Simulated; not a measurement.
# HfO2 (Fm-3m) under uniaxial strain along [110]

Aim: how do the optical modes of HfO2 (Fm-3m) shift and split under this strain?

Program: an electronic-structure code. Level of theory: DFT PBEsol, scalar-relativistic, plane waves, PAW; PAW set soft_1. Results are calculated unless marked as measured.

**1. Starting point**

It takes space group Fm-3m (No. 225, cubic). Conventional cell: a = 5.115 Å, b = 5.115 Å, c = 5.115 Å, α = 90.00°, β = 90.00°, γ = 90.00°. Nearest to O lie 4 Hf at 2.21 Å. Nearest to Hf lie 8 O at 2.21 Å. Farther neighbours and most contacts between anions are not listed.

**2. A rough relaxation first**

The start is far from rest, so a relaxation with loose tolerances brings it close first.

File input.yaml:

```yaml
crystal:
  lattice:
    - [0.0, 2.5575, 2.5575]
    - [2.5575, 0.0, 2.5575]
    - [2.5575, 2.5575, 0.0]
  atoms:
    - { symbol: O, position: [0.25, 0.25, 0.25] }
    - { symbol: O, position: [0.75, 0.75, 0.75] }
    - { symbol: Hf, position: [0.0, 0.0, 0.0] }
kpoints:
  mp_grid: { grid: [6, 6, 6] }
hamiltonian:
  xc: pbesol
  pseudopotentials: { kind: paw, paw: { folder: soft_1 }, xc_functional: pbe }
scf:
  occupations: { method: gaussian, width: 0.1 }
output:
  forces: true
  stress: true
  eigenvalues: true
relax:
  adjacent_minimum: "off"
  f_tol: 0.05
  max_steps: 80
  cell: { stress_tol: 0.5 }
```

Launch:

```sh
> dft run input.yaml --threads 4 --pin off --max-ram 10240MiB --backend cpu --events-out ev --progress --plain --runs-dir out
```

Numbers of over 12 decimals in the logs are rounded to 6 here.

What it wrote:

```text
The last accepted step is kept in <dir> (removed where the run ends without a failure and the disk answers)
Engine: dft, aarch64-unknown-linux-gnu
Pseudopotentials: kind: paw
Pseudopotential: O, paw, valence charge 6, recommended cutoff 420 eV (normal), soft_1/O.paw
Pseudopotential: Hf, paw, valence charge 26, recommended cutoff 420 eV (normal), soft_1/Hf.paw
Functional definition: PBEsol
[...]
--- Relaxed structure (3 steps of the walk, 3 accepted, 1 SCFs on fresh bases) ---
  F+E_penalty+E_count = -16725.85042707 eV   max|allowed force component| = 1.793e-17 eV/Å   (the final SCF, on the basis selected at the relaxed cell)
  cell:  # Å, volume = 32.1403 Å³
    - [0, 2.523520, 2.523520]
    - [2.523520, 0, 2.523520]
    - [2.523520, 2.523520, 0]
  atoms:
    - { symbol: O, position: [0.25, 0.25, 0.25] }
    - { symbol: O, position: [0.75, 0.75, 0.75] }
    - { symbol: Hf, position: [0, 0, 0] }
[key lines of the parts left out:]
SCF converged after 5 iterations
Free energy (F): -16725.850427 eV
Fermi energy:    16.781225 eV
P = ⅓ Tr σ = -0.3897 GPa (-3.897 kbar)
```

The job ended after 1.3 s (4 threads of Arm Neoverse V2, shared host; peak memory 0.31 GiB; 3.6 s of CPU time).

The steps of the relaxation:

| step | energy less that of the first step (eV) | largest force component (eV/Å) | pressure (GPa) | volume (Å³) |
| --- | --- | --- | --- | --- |
| 1 | 0.0000 | 0.0000 | -10.09 | 33.46 |
| 2 | -0.0473 | 0.0000 | 2.67 | 31.81 |
| 3 | -0.0485 | 0.0000 | -0.17 | 32.14 |
| 4* | -0.0443 | 0.0000 | -0.39 | 32.14 |

Relaxation steps marked * repeat the geometry before them on a plane-wave basis chosen anew for their cell, so energy and pressure can jump there.

Forces are held to the 48 operations that the run works with; a distortion that breaks them can't arise in this run.

| conventional cell, symmetrised | before | after | change |
| --- | --- | --- | --- |
| a (Å) | 5.115 | 5.047 | -1.3 % |
| b (Å) | 5.115 | 5.047 | -1.3 % |
| c (Å) | 5.115 | 5.047 | -1.3 % |
| volume (Å³/atom) | 11.15 | 10.71 | -3.9 % |

The relaxed structure:

```cif
data_structure
_symmetry_space_group_name_H-M 'P 1'
_symmetry_Int_Tables_number 1
_cell_length_a 3.5688
_cell_length_b 3.5688
_cell_length_c 3.5688
_cell_angle_alpha 60.000
_cell_angle_beta 60.000
_cell_angle_gamma 60.000
_cell_volume 32.14
loop_
_atom_site_label
_atom_site_type_symbol
_atom_site_fract_x
_atom_site_fract_y
_atom_site_fract_z
_atom_site_occupancy
O1 O 0.25000 0.25000 0.25000 1
O2 O 0.75000 0.75000 0.75000 1
Hf3 Hf 0.00000 0.00000 0.00000 1
```

A gap read on the k-mesh alone can miss the band edges.

Numbers from this step:

| Item | Value |
| --- | --- |
| pressure | -0.3897 GPa |
| gap on the k-mesh | 3.684 eV |
| volume per atom | 10.71 Å³ |

In this step the volume went from 11.15 to 10.71 Å³/atom.

**3. Relaxation**

The cell and atoms are relaxed, since residual forces and stress would shift the frequencies.

input.yaml, the sections that differ from step 2:

```yaml
crystal:
  lattice:
    - [0.0, 2.5235197264, 2.5235197264]
    - [2.5235197264, 0.0, 2.5235197264]
    - [2.5235197264, 2.5235197264, 0.0]
  atoms:
    - { symbol: O, position: [0.25, 0.25, 0.25] }
    - { symbol: O, position: [0.75, 0.75, 0.75] }
    - { symbol: Hf, position: [0.0, 0.0, 0.0] }
kpoints:
  mp_grid: { grid: [8, 8, 8] }
scf:
  occupations: { method: gaussian, width: 0.02 }
relax:
  adjacent_minimum: "off"
  f_tol: 0.005
  max_steps: 80
  cell: { stress_tol: 0.05 }
# hamiltonian, output: as in step 2
```

What it wrote:

```text
[...]
Crystal: 3 atoms, lattice volume = 32.140 Å³
Basis set: ecut = 420 eV, 609 PW (Γ), exchange–correlation on 48×48×48 points (8 copies of the dense FFT grid, shifted against one another)
Bands: 23, of which v1, the nominal top of the filled ones, is band 19 counted from 1 (18 counted from 0)
Symmetry: 48 space group operations
[...]
k-points: 29 of 512
[...]
k-point 28: bands = [... 15 lower, 12.3095, 12.3095, 13.4781, 14.7527, 19.7363, 20.1000, 22.1272, 22.1272]
--- Relaxed structure (3 steps of the walk, 3 accepted, 1 SCFs on fresh bases) ---
[...]
cell:  # Å, volume = 32.0936 Å³
    - [0, 2.522296, 2.522296]
    - [2.522296, 0, 2.522296]
    - [2.522296, 2.522296, 0]
  atoms:
    - { symbol: O, position: [0.250000, 0.250000, 0.250000] }
    - { symbol: O, position: [0.750000, 0.750000, 0.750000] }
    - { symbol: Hf, position: [0, 0, 0] }
[key lines of the parts left out:]
SCF converged after 4 iterations
Free energy (F): -16725.850651 eV
Fermi energy:    16.811191 eV
P = ⅓ Tr σ = -0.0114 GPa (-0.114 kbar)
```

Wall time 1.6 s (4 threads); peak memory 0.32 GiB; 4.8 s of CPU time.

Little changed from the start: no atom moved by 0.005 Å and no cell edge by 0.1 %.

This step gave:

```
pressure          : -0.01139 GPa
gap on the k-mesh : 3.688 eV
volume per atom   : 10.70 Å³
```

In this step the volume went from 10.71 to 10.70 Å³/atom.

**4. Tight relaxation**

Phonons need small forces and stress, so the relaxation is finished with tight tolerances on 8×8×8 k points.

input.yaml, the sections that differ from step 3:

```yaml
crystal:
  lattice:
    - [0.0, 2.5222959938, 2.5222959938]
    - [2.5222959938, 0.0, 2.5222959938]
    - [2.5222959938, 2.5222959938, 0.0]
  atoms:
    - { symbol: O, position: [0.25, 0.25, 0.25] }
    - { symbol: O, position: [0.75, 0.75, 0.75] }
    - { symbol: Hf, position: [0.0, 0.0, 0.0] }
scf:
  occupations: { method: fixed }
relax:
  adjacent_minimum: "off"
  f_tol: 0.001
  max_steps: 60
  cell: { stress_tol: 0.01 }
# kpoints, hamiltonian, output: as in step 3
```

What it wrote:

```text
[...]
Crystal: 3 atoms, lattice volume = 32.094 Å³
Basis set: ecut = 420 eV, 609 PW (Γ), exchange–correlation on 48×48×48 points (8 copies of the dense FFT grid, shifted against one another)
Bands: 23, of which v1, the nominal top of the filled ones, is band 19 counted from 1 (18 counted from 0)
Symmetry: 48 space group operations
[...]
k-points: 29 of 512
[...]
k-point 28: bands = [... 15 lower, 12.3103, 12.3103, 13.4790, 14.7536, 19.7374, 20.1012, 22.1286, 22.1286]
--- Relaxed structure (2 steps of the walk, 2 accepted, 1 SCFs on fresh bases) ---
[...]
cell:  # Å, volume = 32.0920 Å³
    - [0, 2.522254, 2.522254]
    - [2.522254, 0, 2.522254]
    - [2.522254, 2.522254, 0]
  atoms:
    - { symbol: O, position: [0.25, 0.25, 0.25] }
    - { symbol: O, position: [0.75, 0.75, 0.75] }
    - { symbol: Hf, position: [0, 0, 0] }
[key lines of the parts left out:]
SCF converged after 6 iterations
Free energy (F): -16725.850658 eV
Fermi energy:    14.968270 eV
P = ⅓ Tr σ = 0.0017 GPa (0.017 kbar)
```

Elapsed: 1.2 s, on 4 threads; peak memory 0.32 GiB.

Little changed from the start: no atom moved by 0.005 Å and no cell edge by 0.1 %.

This step gave:

| Property | Result |
| --- | --- |
| pressure | 0.001677 GPa |

The forces vanish by symmetry and the pressure is 0.002 GPa, within the tolerances set. The cell now holds 10.70 Å³/atom.

**5. Modes at rest**

The modes at rest are the reference of the series, and the response to a field gives the dielectric tensor and the Born charges.

input.yaml, the sections that differ from step 4:

```yaml
crystal:
  lattice:
    - [0.0, 2.5222544525, 2.5222544525]
    - [2.5222544525, 0.0, 2.5222544525]
    - [2.5222544525, 2.5222544525, 0.0]
  atoms:
    - { symbol: O, position: [0.25, 0.25, 0.25] }
    - { symbol: O, position: [0.75, 0.75, 0.75] }
    - { symbol: Hf, position: [0.0, 0.0, 0.0] }
output:
  eigenvalues: true
phonons:
  method: dfpt
  dielectric: true
  rigid_motions: translations
# kpoints, hamiltonian, scf: as in step 4
# relax: removed
```

What it wrote:

```text
[...]
Crystal: 3 atoms, lattice volume = 32.092 Å³
Basis set: ecut = 420 eV, 609 PW (Γ), exchange–correlation on 48×48×48 points (8 copies of the dense FFT grid, shifted against one another)
Bands: 23, of which v1, the nominal top of the filled ones, is band 19 counted from 1 (18 counted from 0)
Symmetry: 48 space group operations
k-points: 95 of 512 (irreducible under 4 space group operations, time reversal used)
[...]
SCF iter   1: F=—  HF=-16726.434860 eV  |F-HF|=—  |Δ(HF+E_count)|=         —  Δρ=9.04e-2  dr2=1.92e0  ethr=3.10e-3  ⟨swp⟩=4.2  Hψ=7191  notcnv=0  defer=183
[...]
SCF iter  10: F=-16725.850658 eV  HF=-16725.850658 eV  |F-HF|=3.64e-12  |Δ(HF+E_count)|=  1.82e-11  Δρ=3.94e-8  dr2=3.05e-13  ethr=1.00e-12  ⟨swp⟩=6.3  Hψ=10930  notcnv=0
SCF 1 converged in 10 iterations: F = -16725.850658 eV  dr2 = 3.05e-13
[...]
DFPT response loops at Γ: preconditioner auto → none (the input reference at scf.mixing.eps_inf says where Resta's filter doesn't serve); β = 0.50; Broyden in place of MSR1
SCF converged after 10 iterations
Free energy (F): -16725.850658 eV
[...]
Internal energy: -16725.850658 eV  (E = F + TS)
E sigma→0 (E₀):  -16725.850658 eV
Fermi energy:    14.968269 eV
[...]
--- Band table (eV; the first three rows and the last of 95) ---
  k-point 0: bands = [... 15 lower, 9.4160, 14.3343, 14.3343, 14.3343, 18.7760, 18.7760, 20.6746, 25.5706]
  k-point 1: bands = [... 15 lower, 9.8688, 13.8622, 14.0325, 14.0325, 19.0822, 19.0822, 21.2893, 24.8262]
  k-point 2: bands = [... 15 lower, 10.8976, 12.9268, 13.4935, 13.4935, 19.5348, 19.5348, 21.9327, 24.2584]
  k-point 94: bands = [... 15 lower, 12.3103, 12.3103, 13.4790, 14.7536, 19.7374, 20.1012, 22.1286, 22.1286]
--- Phonons (Γ-DFPT): 2 representative perturbations + reference, on 95 of 512 k-points (Σ response iterations 9) ---
  k mesh reduced under 4 symmetry operations, with k and −k counted as one. Each operation leaves every solved perturbation unchanged. A smaller set is not considered because the run solves the response to a homogeneous field
  ASR residual: 1.481e-5 → 0.000e0 eV/Å²; symmetrization residual: 5.670e-7 eV/Å²
  ASR residual per site (eV/Å²): 1.48e-5 1.48e-5 6.33e-6
  Γ frequencies (cm⁻¹): 0.00 0.00 0.00 236.31 236.31 236.31 580.25 580.25 580.25
  ε∞ (high-frequency dielectric tensor):
        5.379543    -0.000000     0.000000
        0.000000     5.379543     0.000000
        0.000000     0.000000     5.379543
  ε⁰ (static dielectric tensor: ions relaxed, cell fixed):
       36.696776     0.000000     0.000000
        0.000000    36.696776    -0.000000
        0.000000    -0.000000    36.696776
  ε⁰ − ε∞ (ionic part):
       31.317232     0.000000     0.000000
        0.000000    31.317232    -0.000000
        0.000000    -0.000000    31.317232
  softest optical mode at Γ: 236.31 cm⁻¹; the repairs (sum rule, projections) moved no ω² at Γ by more than (0.58 cm⁻¹)²
  Born effective charges Z* (e; rows j = field, columns β = displacement):
    site 0:
        -2.78159    0.00000   -0.00000
        -0.00000   -2.78159    0.00000
        -0.00000    0.00000   -2.78159
    site 1:
        -2.78159    0.00000   -0.00000
        -0.00000   -2.78159   -0.00000
         0.00000    0.00000   -2.78159
    site 2:
         5.56318   -0.00000    0.00000
         0.00000    5.56318    0.00000
        -0.00000   -0.00000    5.56318
  Z* charge neutrality: 9.077e-6 e pre-enforcement
  k-mesh period / interband length: 28.5 Å / 1.37 Å = 20.90 at k = (0.0000, 0.0000, 0.0000), direct gap 4.442 eV — 14 or more, which is no proof of convergence
  optical modes at Γ without the LO–TO term, one row a degenerate level:
      ω (cm⁻¹)  modes    IR ((D/Å)²/amu)
        236.31      3            78.9444
        580.25      3             0.0000
  optical modes at Γ + LO–TO along q̂ = [1.0000, 0.0000, 0.0000]:
      ω (cm⁻¹)  modes    IR ((D/Å)²/amu)
        236.31      2            52.6296
        580.25      3             0.0000
        617.21      1            26.3148
  optical modes at Γ + LO–TO along q̂ = [0.0000, 1.0000, 0.0000]:
      ω (cm⁻¹)  modes    IR ((D/Å)²/amu)
        236.31      2            52.6296
        580.25      3             0.0000
        617.21      1            26.3148
  optical modes at Γ + LO–TO along q̂ = [0.0000, 0.0000, 1.0000]:
      ω (cm⁻¹)  modes    IR ((D/Å)²/amu)
        236.31      2            52.6296
        580.25      3             0.0000
        617.21      1            26.3148
```

Elapsed: 8.8 s, on 4 threads; peak memory 0.58 GiB.

This step gave:

- sum-rule residual before enforcement: 1.48e-5 eV/Å²
- miss of the charge sum rule: 9.08e-6 e
- point group: m-3m
- highest optical mode at the zone centre (no LO-TO term): 580.2 cm⁻¹
- lowest optical zone-centre mode: 236.3 cm⁻¹
- mean high-frequency dielectric constant: 5.380
- largest Born charge (third of the trace): 5.563 e
- mean static dielectric constant: 36.70
- top of the zone-centre spectrum with the field: 617.2 cm⁻¹

Without the LO-TO term. Patterns of degenerate modes are one choice out of their space. The modes at Γ (shares of kinetic energy by element, %):

| mode | frequency (cm⁻¹) | symmetry | O % | Hf % |
| --- | --- | --- | --- | --- |
| 1 | 0.0 | acoustic | 15 | 85 |
| 2 | 0.0 | acoustic | 15 | 85 |
| 3 | 0.0 | acoustic | 15 | 85 |
| 4 | 236.3 | T1u | 85 | 15 |
| 5 | 236.3 | T1u | 85 | 15 |
| 6 | 236.3 | T1u | 85 | 15 |
| 7 | 580.2 | T2g | 100 | 0 |
| 8 | 580.2 | T2g | 100 | 0 |
| 9 | 580.2 | T2g | 100 | 0 |

Displacements in mode 4 (236.3 cm⁻¹), the largest set to 1:
```
O1   0.01 -0.01  1.00
O2   0.01 -0.01  1.00
Hf3  0.00  0.00 -0.18
```

Displacements in mode 7 (580.2 cm⁻¹), the largest set to 1:
```
O1   0.00  0.00 -1.00
O2   0.00  0.00  1.00
Hf3  0.00  0.00  0.00
```

Optical modes at the zone centre, without and with the macroscopic field of the longitudinal modes; each column is sorted by frequency, so a row need not hold one and the same mode. Modes with and without the field, by row:

| rank among optical modes | no field (cm⁻¹) | q along (1, 0, 0) (cm⁻¹) |
| --- | --- | --- |
| 1 | 236.3 | 236.3 |
| 2 | 236.3 | 236.3 |
| 3 | 236.3 | 580.2 |
| 4 | 580.2 | 580.2 |
| 5 | 580.2 | 580.2 |
| 6 | 580.2 | 617.2 |

Born charge (rows field, columns displacement) (e), principal values of the symmetric part by kind of site:

| atom | atoms with these values | low | middle | high | mean |
| --- | --- | --- | --- | --- | --- |
| O1 | 2 | -2.78 | -2.78 | -2.78 | -2.78 |
| Hf3 | 1 | 5.56 | 5.56 | 5.56 | 5.56 |

In full for O1:

```
-2.78  0.00  0.00
 0.00 -2.78  0.00
 0.00  0.00 -2.78
```

High-frequency dielectric tensor:

```
5.38 0.00 0.00
0.00 5.38 0.00
0.00 0.00 5.38
```

Static dielectric tensor (ions relaxed, fixed cell):

```
36.70  0.00  0.00
 0.00 36.70  0.00
 0.00  0.00 36.70
```

Transverse modes. Lines of the infrared spectrum (strongest = 100):

| position (cm⁻¹) | label | relative intensity |
| --- | --- | --- |
| 236 | T1u | 100 |
| 580 | T2g | 0.0 |

Before it was imposed, the acoustic sum rule was missed by 1.5e-5 eV/Å² and the charge sum rule by 9.1e-6 e. Small misses are needed for a sound result but don't prove that mesh and cutoff are converged. The lowest optical mode is real, 236 cm⁻¹.

**6. A member of the series: uniaxial strain of +4 % along [110]**

The cell takes a uniaxial strain of +4 % along [110]. The strained length and the angles are held, while the rest of the cell and the atoms relax.

input.yaml, the sections that differ from step 5:

```yaml
crystal:
  lattice:
    - [0.0737579873, 2.5493866433, 2.5181360097]
    - [2.5493866433, 0.0737579873, 2.5181360097]
    - [2.6231446305, 2.6231446305, -1.0e-10]
  atoms:
    - { symbol: O, position: [0.24642203, 0.24642203, 0.25357797] }
    - { symbol: O, position: [0.75357797, 0.75357797, 0.74642203] }
    - { symbol: Hf, position: [0.0, 0.0, 0.0] }
  conventional_axes: [[0, 0, 1], [1, -1, 0], [1, 1, -1]]
output:
  forces: true
  stress: true
  eigenvalues: true
relax:
  adjacent_minimum: "off"
  f_tol: 0.001
  max_steps: 60
  cell: { stress_tol: 0.01, fix: [a, angles] }
# kpoints, hamiltonian, scf: as in step 5
# phonons: removed
```

What it wrote:

```text
[...]
Crystal: 3 atoms, lattice volume = 32.705 Å³
Basis set: ecut = 420 eV, 631 PW (Γ), exchange–correlation on 48×48×50 points (8 copies of the dense FFT grid, shifted against one another)
Bands: 23, of which v1, the nominal top of the filled ones, is band 19 counted from 1 (18 counted from 0)
Symmetry: 8 space group operations
[...]
k-points: 95 of 512
[...]
--- Relaxed structure (6 steps of the walk, 6 accepted, 2 SCFs on fresh bases) ---
[...]
cell:  # Å, volume = 32.5021 Å³
    - [0.080965, 2.542179, 2.517153]
    - [2.542179, 0.080965, 2.517153]
    - [2.6231446305, 2.6231446305, -1.020850607405213e-10]
  atoms:
    - { symbol: O, position: [0.245388, 0.245388, 0.254612] }
    - { symbol: O, position: [0.754612, 0.754612, 0.745388] }
    - { symbol: Hf, position: [0, 0, 0] }
[key lines of the parts left out:]
SCF converged after 6 iterations
Free energy (F): -16725.815455 eV
Fermi energy:    14.788257 eV
P = ⅓ Tr σ = -2.9512 GPa (-29.512 kbar)
```

Wall time 6.5 s (4 threads); peak memory 0.39 GiB.

Step by step:

| step | energy less that of the first step (eV) | largest force component (eV/Å) | pressure (GPa) | volume (Å³) |
| --- | --- | --- | --- | --- |
| 1 | 0.0000 | 0.0484 | -4.48 | 32.71 |
| 2 | -0.0020 | 0.0594 | -2.87 | 32.49 |
| 3 | -0.0024 | 0.0068 | -2.87 | 32.50 |
| 4 | -0.0023 | 0.0016 | -2.99 | 32.51 |
| 5 | -0.0023 | 0.0001 | -2.95 | 32.51 |
| 6* | -0.0016 | 0.0001 | -3.00 | 32.51 |
| 7 | -0.0017 | 0.0002 | -2.95 | 32.50 |
| 8* | -0.0016 | 0.0002 | -2.95 | 32.50 |

Relaxation steps marked * repeat the geometry before them on a plane-wave basis chosen anew for their cell, so energy and pressure can jump there.

Forces are held to the 8 operations that the run works with; a distortion that breaks them can't arise in this run.

| conventional cell, symmetrised | before | after | change |
| --- | --- | --- | --- |
| a (Å) | 3.501 | 3.481 | -0.6 % |
| b (Å) | 3.710 | 3.710 | -0.0 % |
| c (Å) | 5.036 | 5.034 | -0.0 % |
| volume (Å³/atom) | 10.90 | 10.83 | -0.6 % |

Final coordinates:

```
O Hf
1.0
     0.08097    2.54218    2.51715
     2.54218    0.08097    2.51715
     2.62314    2.62314    0.00000
O Hf
2 1
Direct
  0.24539 0.24539 0.25461
  0.75461 0.75461 0.74539
  0.00000 0.00000 0.00000
```

This step gave:

* pressure: -2.951 GPa
* gap on the k-mesh: 3.591 eV
* volume per atom: 10.83 Å³

The largest force component left is 0.17 meV/Å.

(Part 1 of 2 ends here.)

[Logs are printed without paths, hosts, clocks, repeated set-up lines and the standing remarks that a program may print on its own settings, such as how far it seeks lower states.]

[Hosts, paths, dates, database ids (printed as entryN), source tags and the programs' standing remarks are cut or masked in the printed files.]
